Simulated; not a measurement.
# Calculated records

```
Tc of W (Im-3m) from its phonons
1.0
    -1.59267    1.59267    1.59267
     1.59267   -1.59267    1.59267
     1.59267    1.59267   -1.59267
W
1
Direct
  0.00000 0.00000 0.00000
# method: DFT PBE, scalar-relativistic, plane waves, PAW; PAW set soft_1
# program: unnamed code
# settings of one run: cutoff 420 eV, 24×24×24 k-mesh, Methfessel-Paxton occupations, smearing width 0.2 eV, 44×44×44 scattering mesh, 8×8×8 q-mesh, PAW set soft 1
# cost: 7 runs, 8.5 min in all on 1 × NVIDIA GB200 with 16 threads of Arm Neoverse V2, shared host (the runs of this entry)
# notes: No spin–orbit coupling, which matters for W. By the run’s own test λ is not converged in the fine mesh: it moves by 6 % between the two finest. The run’s transport test calls it not converged in the mesh; ρ(300 K) moves by 3 % in the component that moves most. μ* is a typed number, phonons are harmonic, and spin fluctuations are left out; at μ* = 0.13 McMillan’s formula turns 1 % in λ into about 17 % in Tc.
# meshes: q 8×8×8, k 24×24×24, scattering 44×44×44
# coupling constant λ: 0.291
# log mean phonon energy ħω_log: 18.6 meV
# Allen–Dynes Tc at μ* = 0.1: 0.0782 K
# Allen–Dynes Tc at μ* = 0.13: 0.0107 K
# anisotropic Eliashberg Tc at μ* = 0.1: 0.12 K
```

```
Tc of Sn (I4_1/amd) from its phonons
1.0
    -2.98578    2.98578    1.59409
     2.98578   -2.98578    1.59409
     2.98578    2.98578   -1.59409
Sn
2
Direct
  0.75000 0.25000 0.50000
  0.00000 0.00000 0.00000
# method: DFT PBE, scalar-relativistic, plane waves, PAW; PAW set soft_1
# program: unnamed code
# settings of one run: cutoff 420 eV, 20×20×20 k-mesh, Methfessel-Paxton occupations, smearing width 0.2 eV, 28×28×28 scattering mesh, 4×4×4 q-mesh, PAW set soft 1
# cost: 7 runs, 8.6 min in all on 1 × NVIDIA GB200 with 16 threads of Arm Neoverse V2, shared host (the runs of this entry)
# notes: In doubt: the program doubts the meshes or the phonons of the coupling sums (in some of the runs), which bears on λ, Tc and transport values. The program’s warnings: vibrations at or below zero. Rows over the melting point describe no crystal. By the run’s own test λ is not converged in the fine mesh: it moves by 2 % between the two finest, and by up to 14 % in the other runs. The run’s transport test calls it not converged in the mesh; ρ(300 K) moves by 3 % in the component that moves most. μ* is a typed number, phonons are harmonic, and spin fluctuations are left out; at μ* = 0.13 McMillan’s formula turns 1 % in λ into about 2.1 % in Tc.
# meshes: q 4×4×4, k 20×20×20, scattering 28×28×28
# coupling constant λ: 0.885
# log mean phonon energy ħω_log: 7.22 meV
# Allen–Dynes Tc at μ* = 0.1: 5.04 K
# Allen–Dynes Tc at μ* = 0.13: 4.17 K
# anisotropic Eliashberg Tc at μ* = 0.1: 4.77 K
# anisotropic Eliashberg Tc at μ* = 0.13: 3.84 K
```

```
Mo (Im-3m): phonon-mediated transition temperature
1.0
    -1.58166    1.58166    1.58166
     1.58166   -1.58166    1.58166
     1.58166    1.58166   -1.58166
Mo
1
Direct
  0.00000 0.00000 0.00000
# method: DFT PBE, scalar-relativistic, plane waves, PAW; PAW set soft_1
# program: unnamed code
# settings of one run: cutoff 420 eV, 24×24×24 k-mesh, Methfessel-Paxton occupations, smearing width 0.2 eV, 44×44×44 scattering mesh, 8×8×8 q-mesh, PAW set soft 1
# cost: 7 runs, 11 min in all on 1 × NVIDIA GB200 with 16 threads of Arm Neoverse V2, shared host (the runs of this entry)
# notes: By the run’s own test the transition temperature is not converged in the fine mesh. The run’s transport test calls it not converged in the mesh. μ* is a typed number, phonons are harmonic, and spin fluctuations are left out; at μ* = 0.13 McMillan’s formula turns 1 % in λ into about 6.5 % in Tc.
# meshes: q 8×8×8, k 24×24×24, scattering 44×44×44
# coupling constant λ: 0.435
# log mean phonon energy ħω_log: 22.0 meV
# Allen–Dynes Tc at μ* = 0.1: 1.7 K
# Allen–Dynes Tc at μ* = 0.13: 0.857 K
# anisotropic Eliashberg Tc at μ* = 0.1: 1.94 K
# anisotropic Eliashberg Tc at μ* = 0.13: 1.05 K
```

```
Tc of Os (P6_3/mmc) from its phonons
1.0
     2.75163    0.00000    0.00000
    -1.37582    2.38298    0.00000
     0.00000    0.00000    4.35322
Os
2
Direct
  0.33333 0.66667 0.25000
  0.66667 0.33333 0.75000
# method: DFT PBE, scalar-relativistic, plane waves, PAW; PAW set soft_1
# program: unnamed code
# settings of one run: cutoff 420 eV, 24×24×12 k-mesh, Methfessel-Paxton occupations, smearing width 0.2 eV, 42×42×24 scattering mesh, 8×8×4 q-mesh, PAW set soft 1
# cost: 9 runs, 14 min in all on 1 × NVIDIA GB200 with 16 threads of Arm Neoverse V2, shared host (the runs of this entry)
# notes: No spin–orbit coupling, which matters for Os. The run’s transport test calls it not converged in the mesh. μ* is a typed number, phonons are harmonic, and spin fluctuations are left out; at μ* = 0.13 McMillan’s formula turns 1 % in λ into about 6.8 % in Tc.
# meshes: q 8×8×4, k 24×24×12, scattering 42×42×24
# coupling constant λ: 0.426
# log mean phonon energy ħω_log: 19.2 meV
# Allen–Dynes Tc at μ* = 0.1: 1.34 K
# Allen–Dynes Tc at μ* = 0.13: 0.652 K
# anisotropic Eliashberg Tc at μ* = 0.1: 1.31 K
# anisotropic Eliashberg Tc at μ* = 0.13: 0.638 K
```

```
Ag (Fm-3m): phonon-mediated transition temperature
1.0
     0.00000    2.07569    2.07569
     2.07569    0.00000    2.07569
     2.07569    2.07569    0.00000
Ag
1
Direct
  0.00000 0.00000 0.00000
# method: DFT PBE, scalar-relativistic, plane waves, PAW; PAW set soft_1
# program: unnamed code
# settings of one run: cutoff 420 eV, 24×24×24 k-mesh, Methfessel-Paxton occupations, smearing width 0.2 eV, 40×40×40 scattering mesh, 8×8×8 q-mesh, PAW set soft 1
# cost: 7 runs, 3.7 min in all on 1 × NVIDIA GB200 with 16 threads of Arm Neoverse V2, shared host (the runs of this entry)
# notes: By the run’s own test λ is not converged in the fine mesh: it moves by 2 % between the two finest. The run’s transport test calls it not converged in the mesh. μ* is a typed number, phonons are harmonic, and spin fluctuations are left out; with λ this near or under μ*(1 + 0.62 λ), the formulas give Tc only to its order of magnitude, or none.
# meshes: q 8×8×8, k 24×24×24, scattering 40×40×40
# coupling constant λ: 0.144
# log mean phonon energy ħω_log: 11.7 meV
```

```
Si2W (I4/mmm): phonon-mediated transition temperature
1.0
    -1.61447    1.61447    3.93436
     1.61447   -1.61447    3.93436
     1.61447    1.61447   -3.93436
Si W
2 1
Direct
  0.33447 0.33447 0.00000
  0.66553 0.66553 0.00000
  0.00000 0.00000 0.00000
# method: DFT PBE, scalar-relativistic, plane waves, PAW; PAW set soft_1
# program: unnamed code
# settings of one run: cutoff 420 eV, 18×18×18 k-mesh, Methfessel-Paxton occupations, smearing width 0.2 eV, 24×24×24 scattering mesh, 6×6×6 q-mesh, PAW set soft 1
# cost: 6 runs, 7.5 min in all on 1 × NVIDIA GB200 with 16 threads of Arm Neoverse V2, shared host (the runs of this entry)
# notes: The program’s warnings: image ties in doubt and phonon interpolation lacks quadrupole term. No spin–orbit coupling, which matters for W. By the run’s own test λ is not converged in the fine mesh: it moves by 2 % between the two finest, and by up to 4 % in the other runs. The run’s transport test calls it not converged in the mesh; ρ(300 K) moves by 9 % in the component that moves most. μ* is a typed number, phonons are harmonic, and spin fluctuations are left out; with λ this near or under μ*(1 + 0.62 λ), the formulas give Tc only to its order of magnitude, or none.
# meshes: q 6×6×6, k 18×18×18, scattering 24×24×24
# coupling constant λ: 0.0919
# log mean phonon energy ħω_log: 24.3 meV
```

```
Ti (P6_3/mmc): phonon-mediated transition temperature
1.0
     2.93758    0.00000    0.00000
    -1.46879    2.54402    0.00000
     0.00000    0.00000    4.65257
Ti
2
Direct
  0.33333 0.66667 0.25000
  0.66667 0.33333 0.75000
# method: DFT PBE, scalar-relativistic, plane waves, PAW; PAW set soft_1
# program: unnamed code
# settings of one run: cutoff 420 eV, 21×21×12 k-mesh, Methfessel-Paxton occupations, smearing width 0.2 eV, 42×42×24 scattering mesh, 7×7×4 q-mesh, PAW set soft 1
# cost: 8 runs, 14 min in all on 1 × NVIDIA GB200 with 16 threads of Arm Neoverse V2, shared host (the runs of this entry)
# notes: The run’s transport test calls it not converged in the mesh. μ* is a typed number, phonons are harmonic, and spin fluctuations are left out; at μ* = 0.13 McMillan’s formula turns 1 % in λ into about 4.2 % in Tc.
# meshes: q 7×7×4, k 21×21×12, scattering 42×42×24
# coupling constant λ: 0.554
# log mean phonon energy ħω_log: 16.2 meV
# Allen–Dynes Tc at μ* = 0.1: 3.41 K
# Allen–Dynes Tc at μ* = 0.13: 2.26 K
# anisotropic Eliashberg Tc at μ* = 0.1: 3.34 K
# anisotropic Eliashberg Tc at μ* = 0.13: 2.23 K
```

```
ZrB2 (P6/mmm): phonon-mediated transition temperature
1.0
     3.17155    0.00000    0.00000
    -1.58577    2.74664    0.00000
     0.00000    0.00000    3.54238
Zr B
1 2
Direct
  0.00000 0.00000 0.00000
  0.33333 0.66667 0.50000
  0.66667 0.33333 0.50000
# method: DFT PBE, scalar-relativistic, plane waves, PAW; PAW set soft_1
# program: unnamed code
# settings of one run: cutoff 420 eV, 18×18×16 k-mesh, Methfessel-Paxton occupations, smearing width 0.2 eV, 30×30×20 scattering mesh, 6×6×4 q-mesh, PAW set soft 1
# cost: 7 runs, 5 min in all on 1 × NVIDIA GB200 with 16 threads of Arm Neoverse V2, shared host (the runs of this entry)
# notes: The program’s warnings: phonon interpolation lacks quadrupole term. The resistivity is not converged: the component that moves most changes by 17 % between the two finest meshes at 300 K. By the run’s own test λ is not converged in the fine mesh: it moves by 16 % between the two finest. The run’s transport test calls it not converged in the mesh; ρ(300 K) moves by 17 % in the component that moves most. μ* is a typed number, phonons are harmonic, and spin fluctuations are left out; with λ this near or under μ*(1 + 0.62 λ), the formulas give Tc only to its order of magnitude, or none.
# meshes: q 6×6×4, k 18×18×16, scattering 30×30×20
# coupling constant λ: 0.118
# log mean phonon energy ħω_log: 44.3 meV
```

```
Tc of MoP (P-6m2) from its phonons
1.0
     3.24124    0.00000    0.00000
    -1.62062    2.80700    0.00000
     0.00000    0.00000    3.19430
Mo P
1 1
Direct
  0.00000 0.00000 0.00000
  0.33333 0.66667 0.50000
# method: DFT PBE, scalar-relativistic, plane waves, PAW; PAW set soft_1
# program: unnamed code
# settings of one run: cutoff 420 eV, 18×18×18 k-mesh, Methfessel-Paxton occupations, smearing width 0.2 eV, 36×36×32 scattering mesh, 6×6×6 q-mesh, PAW set soft 1
# cost: 8 runs, 7.4 min in all on 1 × NVIDIA GB200 with 16 threads of Arm Neoverse V2, shared host (the runs of this entry)
# notes: The run’s transport test calls it not converged in the mesh. μ* is a typed number, phonons are harmonic, and spin fluctuations are left out; at μ* = 0.13 McMillan’s formula turns 1 % in λ into about 21 % in Tc.
# meshes: q 6×6×6, k 18×18×18, scattering 36×36×32
# coupling constant λ: 0.270
# log mean phonon energy ħω_log: 27.9 meV
# Allen–Dynes Tc at μ* = 0.1: 0.0486 K
# Allen–Dynes Tc at μ* = 0.13: 0.00375 K
# anisotropic Eliashberg Tc at μ* = 0.1: 0.145 K
```

```
Tc of HfC (Fm-3m) from its phonons
1.0
     0.00000    2.32582    2.32582
     2.32582    0.00000    2.32582
     2.32582    2.32582    0.00000
Hf C
1 1
Direct
  0.50000 0.50000 0.50000
  0.00000 0.00000 0.00000
# method: DFT PBE, scalar-relativistic, plane waves, PAW; PAW set soft_1
# program: unnamed code
# settings of one run: cutoff 420 eV, 20×20×20 k-mesh, Methfessel-Paxton occupations, smearing width 0.2 eV, 28×28×28 scattering mesh, 4×4×4 q-mesh, PAW set soft 1
# cost: 6 runs, 78 s in all on 1 × NVIDIA GB200 with 16 threads of Arm Neoverse V2, shared host (the runs of this entry)
# notes: The resistivity is not converged: the component that moves most changes by 11 % between the two finest meshes at 300 K. No spin–orbit coupling, which matters for Hf. By the run’s own test λ is not converged in the fine mesh: it moves by 4 % between the two finest, and by up to 8 % in the other runs. The run’s transport test calls it not converged in the mesh; ρ(300 K) moves by 11 % in the component that moves most. μ* is a typed number, phonons are harmonic, and spin fluctuations are left out; with λ this near or under μ*(1 + 0.62 λ), the formulas give Tc only to its order of magnitude, or none.
# meshes: q 4×4×4, k 20×20×20, scattering 28×28×28
# coupling constant λ: 0.180
# log mean phonon energy ħω_log: 37.4 meV
```

```
Rh (Fm-3m): phonon-mediated transition temperature
1.0
     0.00000    1.91524    1.91524
     1.91524    0.00000    1.91524
     1.91524    1.91524    0.00000
Rh
1
Direct
  0.00000 0.00000 0.00000
# method: DFT PBE, scalar-relativistic, plane waves, PAW; PAW set soft_1
# program: unnamed code
# settings of one run: cutoff 420 eV, 24×24×24 k-mesh, Methfessel-Paxton occupations, smearing width 0.2 eV, 44×44×44 scattering mesh, 8×8×8 q-mesh, PAW set soft 1
# cost: 8 runs, 15 min in all on 1 × NVIDIA GB200 with 16 threads of Arm Neoverse V2, shared host (the runs of this entry)
# notes: The run’s transport test calls it not converged in the mesh; ρ(300 K) moves by 7 % in the component that moves most. μ* is a typed number, phonons are harmonic, and spin fluctuations are left out; at μ* = 0.13 McMillan’s formula turns 1 % in λ into about 8.0 % in Tc.
# meshes: q 8×8×8, k 24×24×24, scattering 44×44×44
# coupling constant λ: 0.393
# log mean phonon energy ħω_log: 20.7 meV
# Allen–Dynes Tc at μ* = 0.1: 0.916 K
# Allen–Dynes Tc at μ* = 0.13: 0.382 K
# anisotropic Eliashberg Tc at μ* = 0.1: 0.928 K
# anisotropic Eliashberg Tc at μ* = 0.13: 0.394 K
```

```
Tc of AlRu (Pm-3m) from its phonons
1.0
     3.00383    0.00000    0.00000
     0.00000    3.00383    0.00000
     0.00000    0.00000    3.00383
Al Ru
1 1
Direct
  0.00000 0.00000 0.00000
  0.50000 0.50000 0.50000
# method: DFT PBE, scalar-relativistic, plane waves, PAW; PAW set soft_1
# program: unnamed code
# settings of one run: cutoff 420 eV, 16×16×16 k-mesh, Methfessel-Paxton occupations, smearing width 0.2 eV, 24×24×24 scattering mesh, 4×4×4 q-mesh, PAW set soft 1
# cost: 6 runs, 2 min in all on 1 × NVIDIA GB200 with 16 threads of Arm Neoverse V2, shared host (the runs of this entry)
# notes: By the run’s own test the transition temperature is not converged in the fine mesh. The run’s transport test calls it not converged in the mesh; ρ(300 K) moves by 7 % in the component that moves most. μ* is a typed number, phonons are harmonic, and spin fluctuations are left out; at μ* = 0.13 McMillan’s formula turns 1 % in λ into about 9.5 % in Tc.
# meshes: q 4×4×4, k 16×16×16, scattering 24×24×24
# coupling constant λ: 0.363
# log mean phonon energy ħω_log: 18.4 meV
# Allen–Dynes Tc at μ* = 0.1: 0.5 K
# Allen–Dynes Tc at μ* = 0.13: 0.173 K
# anisotropic Eliashberg Tc at μ* = 0.1: 0.581 K
# anisotropic Eliashberg Tc at μ* = 0.13: 0.23 K
```

```
LuBi (Fm-3m): phonon-mediated transition temperature
1.0
     0.00000    3.06741    3.06741
     3.06741    0.00000    3.06741
     3.06741    3.06741    0.00000
Lu Bi
1 1
Direct
  0.50000 0.50000 0.50000
  0.00000 0.00000 0.00000
# method: DFT PBEsol, scalar-relativistic, plane waves, PAW; PAW set soft_1
# program: unnamed code
# settings of one run: cutoff 420 eV, 16×16×16 k-mesh, Methfessel-Paxton occupations, smearing width 0.2 eV, 28×28×28 scattering mesh, 4×4×4 q-mesh, PAW set soft 1
# cost: 7 runs, 2.5 min in all on 1 × NVIDIA GB200 with 16 threads of Arm Neoverse V2, shared host (the runs of this entry)
# notes: No spin–orbit coupling, which matters for Bi. By the run’s own test λ is not converged in the fine mesh: it moves by 2 % between the two finest, and by up to 8 % in the other runs. The run’s transport test calls it not converged in the mesh; ρ(300 K) moves by 9 % in the component that moves most. μ* is a typed number, phonons are harmonic, and spin fluctuations are left out; with λ this near or under μ*(1 + 0.62 λ), the formulas give Tc only to its order of magnitude, or none.
# meshes: q 4×4×4, k 16×16×16, scattering 28×28×28
# coupling constant λ: 0.128
# log mean phonon energy ħω_log: 10.0 meV
```

```
Tc of Re (P6_3/mmc) from its phonons
1.0
     2.77297    0.00000    0.00000
    -1.38649    2.40147    0.00000
     0.00000    0.00000    4.48912
Re
2
Direct
  0.33333 0.66667 0.25000
  0.66667 0.33333 0.75000
# method: DFT PBE, scalar-relativistic, plane waves, PAW; PAW set soft_1
# program: unnamed code
# settings of one run: cutoff 420 eV, 24×24×12 k-mesh, Methfessel-Paxton occupations, smearing width 0.2 eV, 36×36×16 scattering mesh, 6×6×3 q-mesh, PAW set soft 1
# cost: 7 runs, 8.2 min in all on 1 × NVIDIA GB200 with 16 threads of Arm Neoverse V2, shared host (the runs of this entry)
# notes: No spin–orbit coupling, which matters for Re. By the run’s own test λ is not converged in the fine mesh: it moves by 2 % between the two finest, and by up to 9 % in the other runs. The run’s transport test calls it not converged in the mesh. μ* is a typed number, phonons are harmonic, and spin fluctuations are left out; at μ* = 0.13 McMillan’s formula turns 1 % in λ into about 2.8 % in Tc.
# meshes: q 6×6×3, k 24×24×12, scattering 36×36×16
# coupling constant λ: 0.713
# log mean phonon energy ħω_log: 14.5 meV
# Allen–Dynes Tc at μ* = 0.1: 6.32 K
# Allen–Dynes Tc at μ* = 0.13: 4.86 K
# anisotropic Eliashberg Tc at μ* = 0.1: 6.42 K
# anisotropic Eliashberg Tc at μ* = 0.13: 4.94 K
```

```
HfN (Fm-3m): Migdal–Eliashberg transition temperature
1.0
     0.00000    2.27370    2.27370
     2.27370    0.00000    2.27370
     2.27370    2.27370    0.00000
Hf N
1 1
Direct
  0.00000 0.00000 0.00000
  0.50000 0.50000 0.50000
# method: DFT PBE, scalar-relativistic, plane waves, PAW; PAW set soft_1
# program: unnamed code
# settings of one run: cutoff 420 eV, 20×20×20 k-mesh, Methfessel-Paxton occupations, smearing width 0.2 eV, 28×28×28 scattering mesh, 4×4×4 q-mesh, PAW set soft 1
# cost: 6 runs, 2 min in all on 1 × NVIDIA GB200 with 16 threads of Arm Neoverse V2, shared host (the runs of this entry)
# notes: This run has no spin polarisation although its electron count is odd. No spin–orbit coupling, which matters for Hf. The run’s transport test calls it not converged in the mesh; ρ(300 K) moves by 4 % in the component that moves most. μ* is a typed number, phonons are harmonic, and spin fluctuations are left out; at μ* = 0.13 McMillan’s formula turns 1 % in λ into about 2.5 % in Tc.
# meshes: q 4×4×4, k 20×20×20, scattering 28×28×28
# coupling constant λ: 0.774
# log mean phonon energy ħω_log: 23.9 meV
# Allen–Dynes Tc at μ* = 0.1: 12.8 K
# Allen–Dynes Tc at μ* = 0.13: 10.1 K
# anisotropic Eliashberg Tc at μ* = 0.1: 11.6 K
# anisotropic Eliashberg Tc at μ* = 0.13: 8.99 K
```

[Logs are printed without paths, hosts, clocks, repeated set-up lines and the standing remarks that a program may print on its own settings, such as how far it seeks lower states.]

[Hosts, paths, dates, database ids (printed as entryN), source tags and the programs' standing remarks are cut or masked in the printed files.]
